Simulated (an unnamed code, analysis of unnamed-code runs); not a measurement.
# V_Cl (0) in a 96-atom cell of AlClO (Pmmn), part 2 of 2

Wanted: the geometry of V_Cl at charge 0 in AlClO (Pmmn), and the states that it brings. We take a cell of 96 host atoms with 1 Cl taken out.

unnamed code; plane-wave PAW DFT, PBEsol; relaxation and single points of a defect supercell.

So far: Starting point; Relaxing the atoms, PBEsol.

## Step 3: Single point on the relaxed structure

Level of this step: plane-wave PAW DFT, PBEsol; single point of a neutral defect supercell on the structure relaxed with PBEsol (unnamed code).

This run also reports how far each state near the gap is spread, and the spin density at the nuclei.

q0_M1.point/input.yaml reads:

```yaml
crystal:
  checkpoint: "../q0_M1.relax_smeared.run"
  host: checkpoint
basis:
  ecutwfc: 420
  xc_grid: 2
hamiltonian:
  xc: pbesol
kpoints:
  mp_grid: { grid: [1, 1, 1] }
magnetization:
  spin_polarized: true
  initial_magnetization: 1
  spin_locking: { lock_magnetization: hard }
scf:
  occupations: { method: fermi_dirac, width: 0.01 }
  max_iter: 80
output:
  forces: true
  eigenvalues: true
  charged_corrections:
    epsilon: [3.43, 2.94, 3.12]
    static_epsilon: [9.45, 5.08, 4.65]
    defect_position: [0.5, 0.5, 0.349181]
  eigenstates: { localisation: true }
  populations: true
  efg: {}
  band_densities: [{ bands: [v1, v1] }, { bands: [c1, c1] }]
  write_density: true
  write_potential: true
  volumetric_format: npy
checkpoint:
  read: "../q0_M1.relax_smeared.run"
  write: "../q0_M1.point.run"
  compress: false
  write_wavefunctions: false
  write_every: 100000
```

On the command line:

```console
dft run input.yaml --threads 4 --pin off --max-ram 7536MiB --backend cpu --events-out ev --progress --plain --runs-dir out
```

Numbers of over 12 decimals in the logs are rounded to 6 here.

Log:

```text
[...]
crystal.checkpoint: the structure is that of <dir>, a `relax` run, at its step 9: its result, under pbesol at a charge of 0 e; 95 atoms read, 0 with a starting moment; crystal.structure_sha256 for this input is
[...]
Crystal: 95 atoms, lattice volume = 1514.119 Å³
Basis set: ecut = 420 eV, 29527 PW (Γ), exchange–correlation on 144×144×240 points (8 copies of the dense FFT grid, shifted against one another)
Bands: 348, of which v1, the nominal top of the filled ones, is band 253 counted from 1 (252 counted from 0)
Symmetry: 1 space group operations
[...]
k-points: 1
[...]
Starting moments: Σ|m| = 1 μB on 95 of 95 sites; this step starts from the density that it was given
[...]
SCF iter   1: F=—  HF=-67762.162189 eV  |F-HF|=—  |Δ(HF+E_count)|=         —  Δρ=4.99e-7 (↑4.96e-7 ↓4.99e-7)  dr2=2.16e-8  dr2_m=3.59e-11  M=1.000 μB ∫|m|=1.034 μB  β_m=0.30  ethr=1.38e-11  ⟨swp⟩=4.5  Hψ=1663  notcnv=0
[...]
SCF iter   2: F=-67762.162189 eV  HF=-67762.162189 eV  |F-HF|=2.53e-8  |Δ(HF+E_count)|=   1.47e-8  Δρ=3.78e-7 (↑3.78e-7 ↓3.77e-7)  dr2=1.29e-8  dr2_m=2.06e-11  M=1.000 μB ∫|m|=1.034 μB  ethr=4.27e-12  ⟨swp⟩=7.0  Hψ=3245  notcnv=0
SCF 1 converged in 2 iterations: F = -67762.162189 eV  dr2 = 1.29e-8
[...]
SCF converged after 2 iterations
Magnetization: 1.0000 μB (253.0000 up, 252.0000 down)
Absolute magnetization: 1.0380 μB (∫|ρ↑−ρ↓|, with the PAW one-centre terms)
[...]
Per-site moments (μB) at R_I (Å): [(0.000261121, 0.771134), (0.000260867, 0.771150), (1.2530004234109523e-5, 0.771336), [... 92 left out ...]
Free energy (F): -67762.162189 eV
[...]
Internal energy: -67762.162189 eV  (E = F + TS)
E sigma→0 (E₀):  -67762.162189 eV
Fermi energy:    6.726505 (↑ 7.366079, ↓ 5.190220) eV
[...]
--- Forces (eV/Å), atoms counted from 1 ---
  atom   1  Al     0.00181311    -0.00250669     0.00040579
  atom   2  Al    -0.00017309    -0.00020278     0.00244369
  [... 23 atoms left out ...]
  atom  26  Al    -0.00133602    -0.00023561     0.00170140
  [... 3 atoms left out ...]
  atom  30  Cl    -0.00115571     0.00003974    -0.00063892
  [... 3 atoms left out ...]
  atom  34  O      0.00046010     0.00190280    -0.00151504
  [... 14 atoms left out ...]
  atom  49  Al     0.00330122     0.00155991     0.00259890
  [... 4 atoms left out ...]
  atom  54  Cl     0.00115310     0.00005549    -0.00068524
  [... 2 atoms left out ...]
  atom  57  O      0.00078639     0.00180772    -0.00289834
  [... 19 atoms left out ...]
  atom  77  Cl     0.00155292     0.00011059    -0.00207048
  [... 2 atoms left out ...]
  atom  80  O      0.00030777    -0.00288521    -0.00294872
  atom  81  O     -0.00177725    -0.00133223    -0.00171989
  [... 12 atoms left out ...]
  atom  94  O      0.00119245    -0.00033364     0.00300293
  [... 1 atom left out ...]
  max |Σ_I F_I| component: 7.18e-6 eV/Å
--- PAW observables at the nuclei: V_zz in 10²¹ V/m², potentials from the cell's mean, atoms counted from 1 ---
  [... 50 lines on atoms farther from the defect left out ...]
  atom  26  Al V_zz =    -1.908907   η = 0.6849   by run symmetry: allowed
            electrostatic potential = -1225.359709 V   contact ρ = 10038.584456 e/Å³   contact ρ_s (e/Å³): all electrons +2.348024, valence +2.379854
  [... 6 lines on atoms farther from the defect left out ...]
  atom  30  Cl V_zz =   -11.530973   η = 0.4956   by run symmetry: allowed
[...]
atom  34  O  V_zz =    +1.742946   η = 0.8625   by run symmetry: allowed
[...]
atom  49  Al V_zz =    -1.911441   η = 0.6840   by run symmetry: allowed
[...]
atom  54  Cl V_zz =   -11.530273   η = 0.4962   by run symmetry: allowed
[...]
atom  57  O  V_zz =    +1.744521   η = 0.8625   by run symmetry: allowed
[...]
atom  77  Cl V_zz =    -9.672876   η = 0.0559   by run symmetry: allowed
[...]
atom  80  O  V_zz =    +1.743530   η = 0.8615   by run symmetry: allowed
[...]
atom  81  O  V_zz =    +1.745761   η = 0.8627   by run symmetry: allowed
[...]
atom  94  O  V_zz =    +1.729370   η = 0.1173   by run symmetry: allowed
[...]
--- Band table (eV) ---
[...]
--- Löwdin populations: 95 sites ---
  site symbol       q [e]    m [muB]
     0     Al      1.8841     0.0017
     1     Al      1.8842     0.0017
  [... 23 atoms left out ...]
    25     Al      1.9874     0.3522
  [... 3 atoms left out ...]
    29     Cl      7.1727     0.0201
  [... 3 atoms left out ...]
    33      O      6.8039     0.0126
  [... 14 atoms left out ...]
    48     Al      1.9875     0.3523
  [... 4 atoms left out ...]
    53     Cl      7.1727     0.0201
  [... 2 atoms left out ...]
    56      O      6.8039     0.0126
  [... 19 atoms left out ...]
    76     Cl      7.1793     0.0019
  [... 2 atoms left out ...]
    79      O      6.8039     0.0126
    80      O      6.8039     0.0126
  [... 12 atoms left out ...]
    93      O      6.7996     0.0841
  [... 1 atom left out ...]
  spilling = 0.008316 (of n_electrons = 505.000000)
--- Band densities, each state counted as filled ---
  window                                       electrons  max residual (eV)  cut levels
  bands: [v1, v1]                    1.000000 + 1.000000             7.8e-5           0
  bands: [c1, c1]                    1.000000 + 1.000000             2.7e-5           0
```

Run time: 16 s. Hardware: 4 threads of Intel Xeon 6975P-C (Granite Rapids), shared host; peak memory 2.9 GiB.

From eigenstates.tsv, first k-point; energies on the run's zero. The participation number counts the atoms that a state is spread over, of 95; bands count from 0.

| spin | band | energy (eV) | occupation | participation | largest share on | share |
| --- | --- | --- | --- | --- | --- | --- |
| down | 246 | 2.742 | 1.00 | 9.8 | Cl19 | 0.11 |
| down | 247 | 2.748 | 1.00 | 33.0 | Cl6 | 0.04 |
| down | 248 | 2.817 | 1.00 | 7.2 | Cl29 | 0.18 |
| down | 249 | 2.942 | 1.00 | 8.7 | Cl32 | 0.12 |
| down | 250 | 2.944 | 1.00 | 8.7 | Cl41 | 0.12 |
| down | 251 | 2.949 | 1.00 | 8.7 | Cl68 | 0.13 |
| down | 252 | 7.424 | 0.00 | 6.8 | Al26 | 0.25 |
| down | 253 | 8.773 | 0.00 | 78.4 | Al26 | 0.02 |
| down | 254 | 9.461 | 0.00 | 75.9 | Al15 | 0.02 |
| down | 255 | 9.748 | 0.00 | 68.0 | Al27 | 0.03 |
| down | 256 | 9.787 | 0.00 | 27.1 | Al76 | 0.07 |
| up | 247 | 2.748 | 1.00 | 33.1 | Cl29 | 0.04 |
| up | 248 | 2.809 | 1.00 | 7.2 | Cl29 | 0.19 |
| up | 249 | 2.942 | 1.00 | 8.7 | Cl32 | 0.12 |
| up | 250 | 2.944 | 1.00 | 8.7 | Cl41 | 0.12 |
| up | 251 | 2.948 | 1.00 | 8.7 | Cl68 | 0.13 |
| up | 252 | 6.029 | 1.00 | 5.2 | Al26 | 0.29 |
| up | 253 | 8.703 | 0.00 | 86.1 | Cl17 | 0.02 |
| up | 254 | 9.417 | 0.00 | 84.3 | Al15 | 0.02 |
| up | 255 | 9.432 | 0.00 | 5.8 | Al26 | 0.27 |
| up | 256 | 9.727 | 0.00 | 71.0 | Al25 | 0.03 |
| up | 257 | 9.787 | 0.00 | 27.0 | Al76 | 0.07 |

Under PBEsol at the zone centre alone, the highest filled state is spin up, spread over 5 of 95 atoms, and the lowest empty one, 1.40 eV above it, is spin down, spread over 7 of 95 atoms.

Valence electrons by atom (Löwdin), nearest atoms first, with the excess over far atoms of the same element, which can also hold differences between inequivalent host sites (the log counts sites from 0):

```
atom  distance from the centre (Å)  electrons  excess
Al26                          2.27      1.987   0.103
Al49                          2.28      1.987   0.103
 O94                          2.99      6.800  -0.005
Cl30                          3.01      7.173  -0.005
Cl54                          3.02      7.173  -0.005
 O80                          3.20      6.804  -0.001
 O34                          3.20      6.804  -0.001
 O81                          3.21      6.804  -0.001
```

The largest moments in the atoms' spheres: O94 0.07, Al49 0.04, Al26 0.04, Cl54 0.02, Cl30 0.02, O57 0.01 μB.

Contact couplings A = (2/3) μ0 ge μB gN μN ρs / (2S h), for each element's most abundant magnetic isotope:

```csv
atom,isotope,distance from the centre (Å),contact spin density (e/Å³),A (MHz)
Al49,27Al,2.28,2.35,406.0
Al26,27Al,2.27,2.35,405.6
O94,17O,2.99,0.799,-71.8
Cl30,35Cl,3.01,0.612,39.8
Cl54,35Cl,3.02,0.612,39.8
O57,17O,3.21,0.294,-26.4
O81,17O,3.21,0.294,-26.4
O80,17O,3.20,0.294,-26.4
O34,17O,3.20,0.294,-26.4
Cl5,35Cl,6.27,0.241,15.6
```

Spin density in the ac plane at fractional y = 0.500, through the centre, with atoms of Cl and O within 0.45 Å of it.

Values in units of 1e-2 e/Å³, 13 rows by 16 columns, each cell a mean:
```
0.0 0.0 0.0 0.0 0.0 0.0 0.0 0.0 0.0 0.0 0.0 0.0 0.0 0.0 0.0 0.0
0.0 0.0 0.0 0.0 0.0 0.0 0.0 0.0 0.0 0.0 0.0 0.0 0.0 0.0 0.0 0.0
0.0 0.0 0.0 0.0 0.0 0.0 0.0 0.0 0.0 0.0 0.0 0.0 0.0 0.0 0.0 0.0
0.0 0.0 0.0 0.0 0.0 0.0 0.0 0.0 0.0 0.0 0.0 0.0 0.0 0.0 0.0 0.0
0.0 0.0 0.0 0.1 0.1 0.0 0.0 0.1 0.1 0.1 0.0 0.1 0.1 0.0 0.0 0.0
0.0 0.0 0.1 0.1 0.0 0.0 0.1 1.7 3.0 0.3 0.0 0.0 0.1 0.1 0.0 0.0
0.0 0.0 0.2 0.4 1.3 0.2 0.3 4.0 7.0 0.6 0.1 1.1 0.6 0.2 0.1 0.0
0.0 0.0 0.0 0.1 0.4 1.3 5.2 8.7 9.1 6.5 2.2 0.4 0.2 0.0 0.0 0.0
0.0 0.0 0.0 0.0 0.1 0.6 1.6 2.6 2.7 1.9 0.8 0.2 0.0 0.0 0.0 0.0
0.0 0.0 0.0 0.0 0.0 0.0 0.1 0.1 0.1 0.1 0.1 0.0 0.0 0.0 0.0 0.0
0.0 0.0 0.0 0.0 0.0 0.0 0.0 0.0 0.0 0.0 0.0 0.0 0.0 0.0 0.0 0.0
0.0 0.0 0.0 0.0 0.0 0.0 0.0 0.0 0.0 0.0 0.0 0.0 0.0 0.0 0.0 0.0
0.0 0.0 0.0 0.0 0.0 0.0 0.0 0.0 0.0 0.0 0.0 0.0 0.0 0.0 0.0 0.0
```
Columns run along a (9.6 Å), rows up along c (16.6 Å). Atoms in or near the plane, at fractional coordinates: Cl at (0.00, 0.35), Cl at (0.25, 0.15), O at (0.25, 0.48), O at (0.00, 0.02), Cl at (0.00, 0.85), Cl at (0.25, 0.65), O at (0.25, 0.98), O at (0.00, 0.52), Cl at (0.75, 0.15), O at (0.75, 0.48), O at (0.50, 0.02), Cl at (0.50, 0.85), Cl at (0.75, 0.65), O at (0.75, 0.98) and more.

Valence density in the ac plane at fractional y = 0.500, through the centre, with atoms of Cl and O within 0.45 Å of it. It is the smooth field of the valence electrons, not physical close to the nuclei.

Ten steps, logarithmic in the rise over the least value, from '0' (0.0 e/Å³) to '9' (6.3 e/Å³), each cell a mean:
```
553347998533455433699964345
332235665322333322456542233
665311111134666542111112456
576310000136756642100012466
654210000024566531000001356
221000000001222100000000012
000013333100000001233321000
001246666420000013566653100
001357666531000024675664210
222235555322233223455543222
864223333224788632233322357
985335776435899743467743479
653347998533455433699963345
332234664322222222456532233
664311111111122111111112456
576310000000000000000012466
654210000000000000000001356
221000000000000000000000012
000012332100000001233321000
000246666420000013566653100
001357667531000024665664200
222235555321222223456543222
864323333224687532233322357
985335775335899743467643479
```
Columns run along a (9.6 Å), rows up along c (16.6 Å). Atoms in or near the plane, at fractional coordinates: Cl at (0.00, 0.35), Cl at (0.25, 0.15), O at (0.25, 0.48), O at (0.00, 0.02), Cl at (0.00, 0.85), Cl at (0.25, 0.65), O at (0.25, 0.98), O at (0.00, 0.52), Cl at (0.75, 0.15), O at (0.75, 0.48), O at (0.50, 0.02), Cl at (0.50, 0.85), Cl at (0.75, 0.65), O at (0.75, 0.98) and more.

Electrostatic potential energy in the ac plane at fractional y = 0.500, through the centre, with atoms of Cl and O within 0.45 Å of it. With pseudopotentials it is smooth inside the atoms' cores, unlike the true potential.

Ten even steps from '_' (-45 eV) to '@' (11 eV), each cell a mean:
```
##%%%%%%%%==____==%%%%%%%%##%%%%%%%%##::__..##%%%%%%%%
%%%%%%%%@@%%####%%%%%%%%%%%%%%%%%%%%@@%%####@@%%%%%%%%
--++%%@@@@@@@@@@@@@@@@%%++====##%%@@@@@@@@@@@@@@%%##==
__..**@@@@@@@@@@@@@@@@**..____--%%@@@@@@@@@@@@@@%%--__
==**%%@@@@@@@@@@@@@@@@%%**==++##@@@@@@@@@@@@@@@@@@##++
@@@@@@@@@@@@@@@@@@@@@@@@@@@@@@@@@@@@@@@@@@@@@@@@@@@@@@
@@@@@@@@@@@@@@@@@@@@@@@@@@@@@@@@@@@@@@@@@@@@@@@@@@@@@@
@@@@@@@@%%==::::++%%@@@@@@@@@@@@@@@@##--..::**@@@@@@@@
@@@@@@@@##::____::##@@@@@@@@@@@@@@@@++..____==%%@@@@@@
@@@@@@@@%%##****%%%%@@@@@@@@@@@@@@@@%%##**##%%@@@@@@@@
==**%%%%%%%%%%%%%%%%%%%%**--==##%%%%%%%%@@%%%%%%%%%%++
__--##%%%%##++++##%%%%%%==..::**%%%%%%**++**%%%%%%**..
##%%%%%%%%==____==%%%%%%%%%%%%%%%%%%##::__::##%%%%%%##
%%%%%%%%@@%%####%%%%%%%%%%@@@@%%%%%%@@%%##%%@@%%%%%%%%
--++%%@@@@@@@@@@@@@@@@@@@@@@@@@@@@@@@@@@@@@@@@@@%%##==
__..**@@@@@@@@@@@@@@@@@@@@@@@@@@@@@@@@@@@@@@@@@@%%--__
==**%%@@@@@@@@@@@@@@@@@@@@@@@@@@@@@@@@@@@@@@@@@@@@##++
@@@@@@@@@@@@@@@@@@@@@@@@@@@@@@@@@@@@@@@@@@@@@@@@@@@@@@
@@@@@@@@@@@@@@@@@@@@@@@@@@@@@@@@@@@@@@@@@@@@@@@@@@@@@@
@@@@@@@@%%++::::++%%@@@@@@@@@@@@@@@@##--::--##@@@@@@@@
@@@@@@@@##::____::##@@@@@@@@@@@@@@%%++..____++%%@@@@@@
@@@@@@@@%%##****##%%@@@@@@@@@@@@@@@@%%##****%%@@@@@@@@
==**%%%%%%%%@@@@%%%%%%%%**==++%%%%%%%%%%@@%%%%%%%%%%++
__--##%%%%##++++##%%%%%%--__..++%%%%%%**++**%%%%%%**..
```
Columns run along a (9.6 Å; values clipped at the 3rd and 97th percentile), rows up along c (16.6 Å). Atoms in or near the plane, at fractional coordinates: Cl at (0.00, 0.35), Cl at (0.25, 0.15), O at (0.25, 0.48), O at (0.00, 0.02), Cl at (0.00, 0.85), Cl at (0.25, 0.65), O at (0.25, 0.98), O at (0.00, 0.52), Cl at (0.75, 0.15), O at (0.75, 0.48), O at (0.50, 0.02), Cl at (0.50, 0.85), Cl at (0.75, 0.65), O at (0.75, 0.98) and more.

From the caveats of place-levels on the PBEsol run of this state at the zone centre alone, each cut to its opening words:

- charge 0 (1 μB): its only k-point is the zone centre, where a defect's energies can be off by tenths of an eV or more
- charge 0 (1 μB): flagged: stability check not made

## Step 4: Results

```
charge                                                                 : 0
total moment                                                           : 1.00 μB, locked in the input
energy gained in the first finished relaxation of this state as set up : 4.56 eV, from the randomly displaced start
largest displacement from the ideal sites                              : 0.12 Å
atoms nearest to the centre                                            : Al 2.27, Al 2.28, O 2.99, Cl 3.01, Cl 3.02, O 3.20, O 3.20, O 3.21, O 3.21 Å
highest filled state at the first k-point                              : spin up, spread over 5 of 95 atoms
lowest empty state at the first k-point                                : 1.40 eV above it, spin down, spread over 7 of 95 atoms
largest contact hyperfine coupling                                     : 406 MHz (27Al, Al49)
```

**Reading.** At charge 0 the cell relaxes by 4.56 eV from its start (a figure that depends in part on that start) in its first finished relaxation; after the last one (PBEsol) atoms stand up to 0.12 Å from the ideal sites; at the first k-point the highest filled state is spread over 5 of 95 atoms and the lowest empty one lies 1.40 eV above it. place-levels (PBEsol) holds charge 0 at 1 μB. The energy fell by 4.562 eV from the randomly displaced start; against the sites as typed, Cl54 ends farthest off, by 0.12 Å, once the mean shift is taken out. Keep in mind: sampling at the zone centre alone can move energies of charged and open-shell states by tenths of an eV or more in cells of this size; PBEsol makes the gap too small and tends to spread out bound carriers.

[Logs are printed without paths, hosts, clocks, repeated set-up lines and the standing remarks that a program may print on its own settings, such as how far it seeks lower states.]

[Hosts, paths, dates, database ids (printed as entryN), source tags and the programs' standing remarks are cut or masked in the printed files.]

[A defect's name tells the site on which it was built; relaxed atoms can leave that site.]

[For some hosts the program warned that the k-mesh of the response run may be too coarse for force constants and the static dielectric constant; such warnings are not shown here.]
